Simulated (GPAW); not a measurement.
# A resonance of the Ti K edge of TiO2 (Anatase, I4_1/amd) against bond length

The cell was scaled uniformly, with the atoms at fixed fractional places, and the Ti K spectrum of atom 1 (4 O at 1.93 Å and 2 O at 1.98 Å (distorted octahedral, site symmetry -4m2) at V × 1) was computed each time (GPAW, revPBE, full core hole (charged cell), 12-atom cell with 5.4 Å between holes, 5×5×5 k points, dipole transitions, Gaussian full width 0.94 eV up to 4 eV, rising linearly to 3.5 eV at 25 eV). One of the maxima over 12 eV that can be followed through the series is drawn at random; its energy counts from each run's own zero, the lowest empty level, and is refined by a parabola through three grid points.

| volume | nearest distance R (Å) | maximum (eV) |
| --- | --- | --- |
| V × 0.94 | 1.894 | 18.05 |
| V × 0.97 | 1.914 | 17.76 |
| V × 1 | 1.934 | ? |
| V × 1.03 | 1.953 | 17.20 |
| V × 1.06 | 1.972 | 16.92 |

**Question.** A scattering resonance should follow E = a + b/R². Fit this to the given rows and predict the maximum at V × 1.

With x = 1/R²: 0.27877, 0.27297, 0.26218 and 0.25715 Å⁻², mean 0.26777; the mean of E is 17.483 eV. Σ(x − x̄)(E − Ē) = 0.01524 and Σ(x − x̄)² = 0.0002921, so b = 52.2 eV Å² and a = 17.483 − 52.2 × 0.26777 = 3.51 eV. The line passes the given rows within 0.01 eV. At R = 1.934 Å, x = 0.26735 and E = 17.46 eV. The run gives 17.48 eV: the interpolation misses by -0.02 eV, against a total move of 1.13 eV over the series. The offset a shouldn't be read as the rule's energy origin: the zero itself moves with volume. Over so small a range of R any smooth trend fits this form. Quadrupole 1s→3d transitions, which feed the pre-edge, are not in the dipole spectrum. The holes are only 5.4 Å apart, so the shape is probably not converged with cell size; no larger cell was run here.

Wall times in the study that this comes from, which may hold more runs than are used here (GPAW, revPBE, TiO2, cutoff 500 eV), all on 4 MPI ranks of Arm Neoverse V2, shared host:

| run | atoms | k-mesh | spectrum's k-mesh | empty bands | core hole | wall time |
| --- | --- | --- | --- | --- | --- | --- |
| SCF | 6 | 9×9×9 | – | – | – | 40 s |
| core-level spectrum | 12 | 4×3×4 | 5×5×5 | 104 | FCH | 1.8 min |
| core-level spectrum | 12 | 4×3×4 | 5×5×5 | 99 | FCH | 1.9 min |
| core-level spectrum | 12 | 4×3×4 | 5×5×5 | 102 | FCH | 1.8 min |
| core-level spectrum | 12 | 4×3×4 | 5×5×5 | 106 | FCH | 1.9 min |
| core-level spectrum | 12 | 4×3×4 | 5×5×5 | 109 | FCH | 2.2 min |

[Hosts, paths, dates, database ids (printed as entryN), source tags and the programs' standing remarks are cut or masked in the printed files.]

[Lists of maxima count a maximum above −3 eV only where it reaches 4 % of the highest in the window and stands out from its surroundings by 2 % of it (1.5 % where it reaches 55 %); shoulders and weaker maxima are passed over, and of the rest the first, up to two pre-edge ones and the few strongest are named.]
